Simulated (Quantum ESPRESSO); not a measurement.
# Monolayer InSe: surface electronic structure, part 5 of 6

Aim: the bands that angle-resolved photoemission would see on monolayer InSe, and the vacuum level.

From the literature, measured:
- Spin–orbit splitting, v1 (±3/2) to v1 (±1/2) splitting at Gamma: 400 meV (micro-ARPES; exfoliated monolayer under graphene; 100 K; Graphene-covered monolayer; splitting between valence subbands, may include more than pure spin-orbit coupling; large uncertainty). “Indirect to direct gap crossover in two-dimensional InSe revealed by ARPES”, 2019, arxiv:1901.06943.

Quantum ESPRESSO 7.5; DFT, PBEsol, plane waves, ultrasoft GBRV pseudopotentials, scalar-relativistic (the session's first sound run).

So far. Step 2 (The crystal that the slab is cut from): At this level the gap is 0.32 eV on the k-mesh of the self-consistent run, which can miss the band edges.

### Step 6. Bands by layer (continued)

States with weight above 0.08 nearest the zero at K of the zone, within the window kept, -5.7 to 5.2 eV (levels that the program groups as degenerate share a row):

| E (eV) | weight, total | weight, top | weight, middle |
| --- | --- | --- | --- |
| -4.73 | 1.00 | 0.44 | 0.10 |
| -3.22 | 1.00 | 0.41 | 0.16 |
| -2.87 | 1.00 | 0.45 | 0.09 |
| -1.80 | 1.00 | 0.37 | 0.23 |
| -1.30 | 1.00 | 0.43 | 0.12 |
| -1.13 | 1.00 | 0.23 | 0.52 |
| 2.52 | 1.00 | 0.21 | 0.57 |
| 3.23 | 1.00 | 0.32 | 0.32 |
| 4.05 | 1.00 | 0.21 | 0.58 |
| 5.05 | 1.00 | 0.32 | 0.32 |

States with weight above 0.08 nearest the zero at Γ of the zone, within the window kept, -5.7 to 5.2 eV (levels that the program groups as degenerate share a row):

| E (eV) | weight, total | weight, top | weight, middle |
| --- | --- | --- | --- |
| -5.47 | 1.00 | 0.18 | 0.61 |
| -3.06 | 1.00 | 0.38 | 0.21 |
| -0.49 | 2.00 | 0.91 | 0.10 |
| -0.41 | 2.00 | 0.99 | 0.07 |
| -0.08 | 1.00 | 0.38 | 0.23 |
| 1.61 | 1.00 | 0.43 | 0.12 |
| 2.77 | 1.00 | 0.43 | 0.14 |
| 5.04 | 2.00 | 0.55 | 0.83 |

States with weight above 0.08 nearest the zero at M of the zone, within the window kept, -5.7 to 5.2 eV (levels that the program groups as degenerate share a row):

| E (eV) | weight, total | weight, top | weight, middle |
| --- | --- | --- | --- |
| -4.92 | 1.00 | 0.44 | 0.10 |
| -2.59 | 1.00 | 0.30 | 0.36 |
| -1.58 | 1.00 | 0.44 | 0.10 |
| -1.58 | 1.00 | 0.42 | 0.14 |
| -1.39 | 1.00 | 0.47 | 0.06 |
| -0.98 | 1.00 | 0.28 | 0.42 |
| 2.27 | 1.00 | 0.29 | 0.40 |
| 2.36 | 1.00 | 0.38 | 0.21 |
| 4.18 | 1.00 | 0.34 | 0.28 |
| 4.50 | 1.00 | 0.36 | 0.27 |

### Step 7. With spin–orbit coupling: self-consistent run

This step: DFT, PBEsol, plane waves, norm-conserving PseudoDojo pseudopotentials, with spin-orbit coupling (Quantum ESPRESSO 7.5).

Spin–orbit coupling splits and shifts levels of heavy atoms, so the bands are solved again with spinors.

File scf.in:

```
&control
  calculation = 'scf'
  prefix = 'pes'
  outdir = './tmp'
  pseudo_dir = './pp'
  tprnfor = .true.
/
&system
  ibrav = 0
  nat = 4
  ntyp = 2
  ecutwfc = 86.0
  ecutrho = 344.0
  occupations = 'smearing'
  nbnd = 74
  smearing = 'fd'
  degauss = 0.00147
  noncolin = .true.
  lspinorb = .true.
/
&electrons
  conv_thr = 2.4e-08
  mixing_beta = 0.3
  electron_maxstep = 120
  mixing_mode = 'local-TF'
/
ATOMIC_SPECIES
Se 78.9710 Se.upf
In 114.8180 In.upf
CELL_PARAMETERS angstrom
 3.999999720 0.000000000 0.000000000
 -1.999999860 3.464099750 0.000000000
 0.000000000 0.000000000 20.357710560
ATOMIC_POSITIONS crystal
Se 0.333333330 0.666666670 0.630373120
In 0.666666670 0.333333330 0.567715500
In 0.666666670 0.333333330 0.432348150
Se 0.333333330 0.666666670 0.369729060
K_POINTS automatic
6 6 1 0 0 0
```

Command:

```
$ OMP_NUM_THREADS=1 mpirun -n 4 pw.x -nk 4 -in scf.in > scf.out
```

What it wrote:

```text
[banner, memory and clock lines left out]
Program PWSCF v.7.5 starts

          URL

     Message from routine setup:
     using ibrav=0 with symmetry is DISCOURAGED, use correct ibrav instead

     G-vector sticks info

     bravais-lattice index     =            0
     lattice parameter (alat)  =       7.5589  a.u.
     unit-cell volume          =    1903.6008 (a.u.)^3
     number of atoms/cell      =            4
     number of atomic types    =            2
     number of electrons       =        58.00
     number of Kohn-Sham states=           74
     kinetic-energy cutoff     =      86.0000  Ry
     charge density cutoff     =     344.0000  Ry
     scf convergence threshold =      2.4E-08
     mixing beta               =       0.3000
     number of iterations used =            8  local-TF  mixing
     Exchange-correlation= PBESOL
                           (   1   4  10   8   0   0   0)
     Non magnetic calculation with spin-orbit

     celldm(1)=   7.558904  celldm(2)=   0.000000  celldm(3)=   0.000000
     celldm(4)=   0.000000  celldm(5)=   0.000000  celldm(6)=   0.000000

     crystal axes: (cart. coord. in units of alat)
               a(1) = (   1.000000   0.000000   0.000000 )
               a(2) = (  -0.500000   0.866025   0.000000 )
               a(3) = (   0.000000   0.000000   5.089428 )

     reciprocal axes: (cart. coord. in units 2 pi/alat)
               b(1) = (  1.000000  0.577351 -0.000000 )
               b(2) = (  0.000000  1.154701  0.000000 )
               b(3) = (  0.000000 -0.000000  0.196486 )

     PseudoPot. # 1 for Se read from file:
     ./pp/Se.upf
     Pseudo is Norm-conserving + core correction, Zval = 16.0
     Generated using ONCVPSP code by D. R. Hamann
     Using radial grid of 1214 points, 10 beta functions with:
                l(1) =   0
                l(2) =   0
                l(3) =   1
                l(4) =   1
                l(5) =   1
                l(6) =   1
                l(7) =   2
                l(8) =   2
                l(9) =   2
               l(10) =   2

     PseudoPot. # 2 for In read from file:
     ./pp/In.upf
     Pseudo is Norm-conserving + core correction, Zval = 13.0
     Generated using ONCVPSP code by D. R. Hamann
     Using radial grid of 1986 points, 10 beta functions with:
                l(1) =   0
                l(2) =   0
                l(3) =   1
                l(4) =   1
                l(5) =   1
                l(6) =   1
                l(7) =   2
                l(8) =   2
                l(9) =   2
               l(10) =   2

     atomic species   valence    mass     pseudopotential
     Se               16.00    78.97100     Se( 1.00)
     In               13.00   114.81800     In( 1.00)

      6 Sym. Ops. (no inversion) found

   Cartesian axes

     site n.     atom                  positions (alat units)
         1        Se     tau(   1) = (  -0.0000000   0.5773500   3.2082386  )
         2        In     tau(   2) = (   0.5000000   0.2886750   2.8893472  )
         3        In     tau(   3) = (   0.5000000   0.2886750   2.2004048  )
         4        Se     tau(   4) = (  -0.0000000   0.5773500   1.8817094  )

     number of k points=     7  Fermi-Dirac smearing, width (Ry)=  0.0015
                       cart. coord. in units 2pi/alat
        k(    1) = (   0.0000000   0.0000000   0.0000000), wk =   0.0277778
        k(    2) = (   0.0000000   0.1924502   0.0000000), wk =   0.1666667
        k(    3) = (   0.0000000   0.3849004   0.0000000), wk =   0.1666667
        k(    4) = (   0.0000000  -0.5773505   0.0000000), wk =   0.0833333
        k(    5) = (   0.1666667   0.2886753   0.0000000), wk =   0.1666667
        k(    6) = (   0.1666667   0.4811254   0.0000000), wk =   0.3333333
        k(    7) = (   0.3333333   0.5773505   0.0000000), wk =   0.0555556

     Dense  grid:   205187 G-vectors     FFT dimensions: (  45,  45, 240)

     Initial potential from superposition of free atoms

     starting charge      57.9928, renormalised to      58.0000

     negative rho (up, down):  1.985E-05 0.000E+00
     Starting wfcs are   72 randomized atomic wfcs +    2 random wfcs

     per-process dynamical memory:   430.2 Mb

     Self-consistent Calculation

     iteration #  1     ecut=    86.00 Ry     beta= 0.30
     Davidson diagonalization with overlap
     ethr =  1.00E-02,  avg # of iterations =  5.4

     Threshold (ethr) on eigenvalues was too large:
     Diagonalizing with lowered threshold

     Davidson diagonalization with overlap
     ethr =  2.20E-04,  avg # of iterations =  7.6

     total energy              =    -749.57011091 Ry
     estimated scf accuracy    <       0.12330459 Ry

     iteration #  2     ecut=    86.00 Ry     beta= 0.30
     Davidson diagonalization with overlap
     ethr =  2.13E-04,  avg # of iterations =  1.1

     negative rho (up, down):  6.906E-06 0.000E+00

     total energy              =    -749.54062309 Ry
     estimated scf accuracy    <       0.07196550 Ry

     iteration #  3     ecut=    86.00 Ry     beta= 0.30
     Davidson diagonalization with overlap
     ethr =  1.24E-04,  avg # of iterations =  5.1

     total energy              =    -749.55167884 Ry
     estimated scf accuracy    <       0.00147026 Ry

     iteration #  4     ecut=    86.00 Ry     beta= 0.30
     Davidson diagonalization with overlap
     ethr =  2.53E-06,  avg # of iterations = 13.3

     total energy              =    -749.55184615 Ry
     estimated scf accuracy    <       0.00039109 Ry

     iteration #  5     ecut=    86.00 Ry     beta= 0.30
     Davidson diagonalization with overlap
     ethr =  6.74E-07,  avg # of iterations =  4.6

     total energy              =    -749.55186232 Ry
     estimated scf accuracy    <       0.00007753 Ry

     iteration #  6     ecut=    86.00 Ry     beta= 0.30
     Davidson diagonalization with overlap
     ethr =  1.34E-07,  avg # of iterations =  2.6

     total energy              =    -749.55186742 Ry
     estimated scf accuracy    <       0.00003415 Ry

     iteration #  7     ecut=    86.00 Ry     beta= 0.30
     Davidson diagonalization with overlap
     ethr =  5.89E-08,  avg # of iterations =  4.1

     total energy              =    -749.55187634 Ry
     estimated scf accuracy    <       0.00001805 Ry

     iteration #  8     ecut=    86.00 Ry     beta= 0.30
     Davidson diagonalization with overlap
     ethr =  3.11E-08,  avg # of iterations =  2.3

     negative rho (up, down):  2.902E-07 0.000E+00

     total energy              =    -749.55188083 Ry
     estimated scf accuracy    <       0.00000881 Ry

     iteration #  9     ecut=    86.00 Ry     beta= 0.30
     Davidson diagonalization with overlap
     ethr =  1.52E-08,  avg # of iterations =  6.6

     negative rho (up, down):  3.100E-05 0.000E+00

     total energy              =    -749.55188447 Ry
     estimated scf accuracy    <       0.00000187 Ry

     iteration # 10     ecut=    86.00 Ry     beta= 0.30
     Davidson diagonalization with overlap
     ethr =  3.22E-09,  avg # of iterations =  7.0

     negative rho (up, down):  2.768E-06 0.000E+00

     total energy              =    -749.55188446 Ry
     estimated scf accuracy    <       0.00000124 Ry

     iteration # 11     ecut=    86.00 Ry     beta= 0.30
     Davidson diagonalization with overlap
     ethr =  2.13E-09,  avg # of iterations =  2.0

     negative rho (up, down):  2.400E-07 0.000E+00

     total energy              =    -749.55188448 Ry
     estimated scf accuracy    <       0.00000008 Ry

     iteration # 12     ecut=    86.00 Ry     beta= 0.30
     Davidson diagonalization with overlap
     ethr =  1.31E-10,  avg # of iterations =  3.4

     End of self-consistent calculation

          k = 0.0000 0.0000 0.0000 ( 25661 PWs)   bands (ev):

   -47.9872 -47.9872 -47.9851 -47.9851 -47.9407 -47.9407 -47.9388 -47.9388
   -47.1025 -47.1025 -47.1004 -47.1004 -47.0627 -47.0627 -47.0607 -47.0607
   -47.0426 -47.0426 -47.0408 -47.0408 -15.0528 -15.0528 -14.9613 -14.9613
   -14.9426 -14.9426 -14.9397 -14.9397 -14.1921 -14.1921 -14.1653 -14.1653
   -14.1318 -14.1318 -14.0699 -14.0699 -14.0262 -14.0262 -13.9620 -13.9620
   -13.3645 -13.3645 -13.1934 -13.1934  -6.1683  -6.1683  -3.7747  -3.7747
    -1.3483  -1.3483  -1.3296  -1.3296  -1.0516  -1.0516  -0.9709  -0.9709
    -0.7226  -0.7226   0.9129   0.9129   2.0489   2.0489   4.1266   4.1266
     4.5072   4.5072   4.9193   4.9193   5.0276   5.0276   5.4605   5.4605
     5.7848   5.7848

          k = 0.0000 0.1925 0.0000 ( 25583 PWs)   bands (ev):

   -47.9872 -47.9872 -47.9851 -47.9851 -47.9407 -47.9407 -47.9388 -47.9388
   -47.1025 -47.1025 -47.1004 -47.1004 -47.0627 -47.0627 -47.0607 -47.0607
   -47.0426 -47.0426 -47.0407 -47.0407 -15.0678 -15.0669 -14.9789 -14.9788
   -14.9718 -14.9707 -14.9333 -14.9329 -14.2840 -14.2826 -14.1941 -14.1936
   -14.1407 -14.1403 -14.0723 -14.0720 -14.0136 -14.0135 -13.9404 -13.9404
   -13.0728 -13.0721 -12.9239 -12.9235  -6.0391  -6.0391  -3.9389  -3.9388
    -2.4702  -2.4688  -2.1928  -2.1915  -1.5118  -1.5112  -1.4116  -1.4109
[...]
6.2504   6.2508

          k = 0.0000 0.3849 0.0000 ( 25621 PWs)   bands (ev):

[...]
6.7996   6.7997

          k = 0.0000-0.5774 0.0000 ( 25640 PWs)   bands (ev):

[...]
7.2134   7.3430

          k = 0.1667 0.2887 0.0000 ( 25615 PWs)   bands (ev):

[...]
6.2131   6.2567

          k = 0.1667 0.4811 0.0000 ( 25649 PWs)   bands (ev):

[...]
6.8782   6.8935

          k = 0.3333 0.5774 0.0000 ( 25647 PWs)   bands (ev):

[...]
-47.1023 -47.1023 -47.1002 -47.1002 -47.0627 -47.0627 -47.0608 -47.0607
   -47.0425 -47.0425 -47.0407 -47.0407 -15.1293 -15.1088 -15.1083 -15.0942
   -15.0256 -14.9473 -14.9157 -14.9064 -14.4611 -14.2922 -14.2900 -14.2880
   -14.1737 -14.0781 -14.0586 -14.0586 -14.0170 -14.0109 -13.8970 -13.8868
   -11.9884 -11.9620 -11.9057 -11.8944  -6.2630  -6.1995  -5.4930  -5.3903
    -3.9554  -3.9107  -3.6347  -3.5532  -2.5427  -2.4699  -2.0428  -1.9864
    -1.8847  -1.7922   1.7809   1.8014   2.4507   2.5889   3.2867   3.3842
     4.2918   4.3872   5.6959   5.8523   6.7591   6.8830   6.9673   7.0073
     7.3568   7.3716

     the Fermi energy is     0.1661 ev

!    total energy              =    -749.55188450 Ry
     estimated scf accuracy    <       0.00000001 Ry
     smearing contrib. (-TS)   =       0.00000000 Ry
     internal energy E=F+TS    =    -749.55188450 Ry

     The total energy is F=E-TS. E is the sum of the following terms:
     one-electron contribution =   -2524.26628128 Ry
     hartree contribution      =    1270.08047388 Ry
     xc contribution           =    -175.09060719 Ry
     ewald contribution        =     679.72453009 Ry

     convergence has been achieved in  12 iterations

     Forces acting on atoms (cartesian axes, Ry/au):

     atom    1 type  1   force =     0.00000000    0.00000000    0.00229542
     atom    2 type  2   force =     0.00000000   -0.00000000    0.00187494
     atom    3 type  2   force =     0.00000000    0.00000000   -0.00166925
     atom    4 type  1   force =     0.00000000    0.00000000   -0.00250112

     Total force =     0.004222     Total SCF correction =     0.000520
     SCF correction compared to forces is large: reduce conv_thr to get better values

     XML data file, charge density, pseudopotentials, collected wavefunctions

                                        0.00s GPU  (     140 calls)
```

Wall time 3.1 min (4 MPI ranks of Intel Xeon Platinum 8488C (Sapphire Rapids), shared host); 12 min of CPU time.

This step gave:

* free energy: -10198.1729 eV
* Fermi energy: 0.1661 eV
* gap on the k-mesh: 1.602 eV

### Step 8. With spin–orbit coupling: planar potential

pp.x writes the bare plus Hartree potential and average.x takes its planar mean, whose flat part in the vacuum is the vacuum level.

File pp.in:

```
&inputpp
  prefix = 'pes'
  outdir = './tmp'
  filplot = 'v.dat'
  plot_num = 11
/
```

File average.in:

```
1
v.dat
1.0
400
3
3.779
```

Command:

```
$ OMP_NUM_THREADS=1 pp.x -in pp.in > pp.out
$ OMP_NUM_THREADS=1 average.x < average.in > average.out
```

What it wrote:

```text
[banner, memory and clock lines left out]
Program POST-PROC v.7.5 starts

          URL

     ./tmp/pes.save/

     IMPORTANT: XC functional enforced from input :
     Exchange-correlation= PBESOL
                           (   1   4  10   8   0   0   0)
     Any further DFT definition will be discarded
     Please, verify this is what you really want

     G-vector sticks info

     Calling punch_plot, plot_num =  11
     Writing data to file  v.dat
     Message from routine chdens:
     namelist plot not found or invalid, exiting
```

Elapsed: 3.5 s, on 1 MPI rank.

This step gave:

```yaml
ionisation_potential_upper_face: 5.973 eV
upper_vacuum_level_less_the_lowest_empty_level_kohn_sham_affinity: 4.371 eV
ionisation_potential_lower_face: 5.973 eV
```

The planar mean, electrostatic potential oscillates, so the rows of the table below give means over windows of 1 Å about each position, cut where the curve ends. Its maxima inside the range that stand out by 2 % of the span (Å: eV): 8.1: -6.31, 10.2: 3.13, 12.3: -6.29. Its minima: 7.6: -8.11, 8.8: -10.8, 11.6: -10.8, 12.8: -8.10.

From the valence-band maximum. Table of planar mean, electrostatic potential by z; means over each step:

| z (Å) | planar mean, electrostatic potential (eV) |
| --- | --- |
| 0 | 5.97 |
| 1 | 5.97 |
| 2 | 5.97 |
| 3 | 5.97 |
| 4 | 5.97 |
| 5 | 5.94 |
| 6 | 5.39 |
| 7 | -1.58 |
| 8 | -7.31 |
| 9 | -7.72 |
| 10 | 2.15 |
| 11 | -3.69 |
| 12 | -8.20 |
| 13 | -5.37 |
| 14 | 4.28 |
| 15 | 5.89 |
| 16 | 5.97 |
| 17 | 5.97 |
| 18 | 5.97 |
| 19 | 5.97 |
| 20 | 5.97 |

(Part 5 of 6 ends here.)

[Logs are printed without paths, hosts, clocks, repeated set-up lines and the standing remarks that a program may print on its own settings, such as how far it seeks lower states.]

[Hosts, paths, dates, database ids (printed as entryN), source tags and the programs' standing remarks are cut or masked in the printed files.]

[Maps of the electrostatic potential energy from the unnamed code leave out the sawtooth potential of an applied field or a dipole correction, so their vacuum need not be flat; work functions include it.]
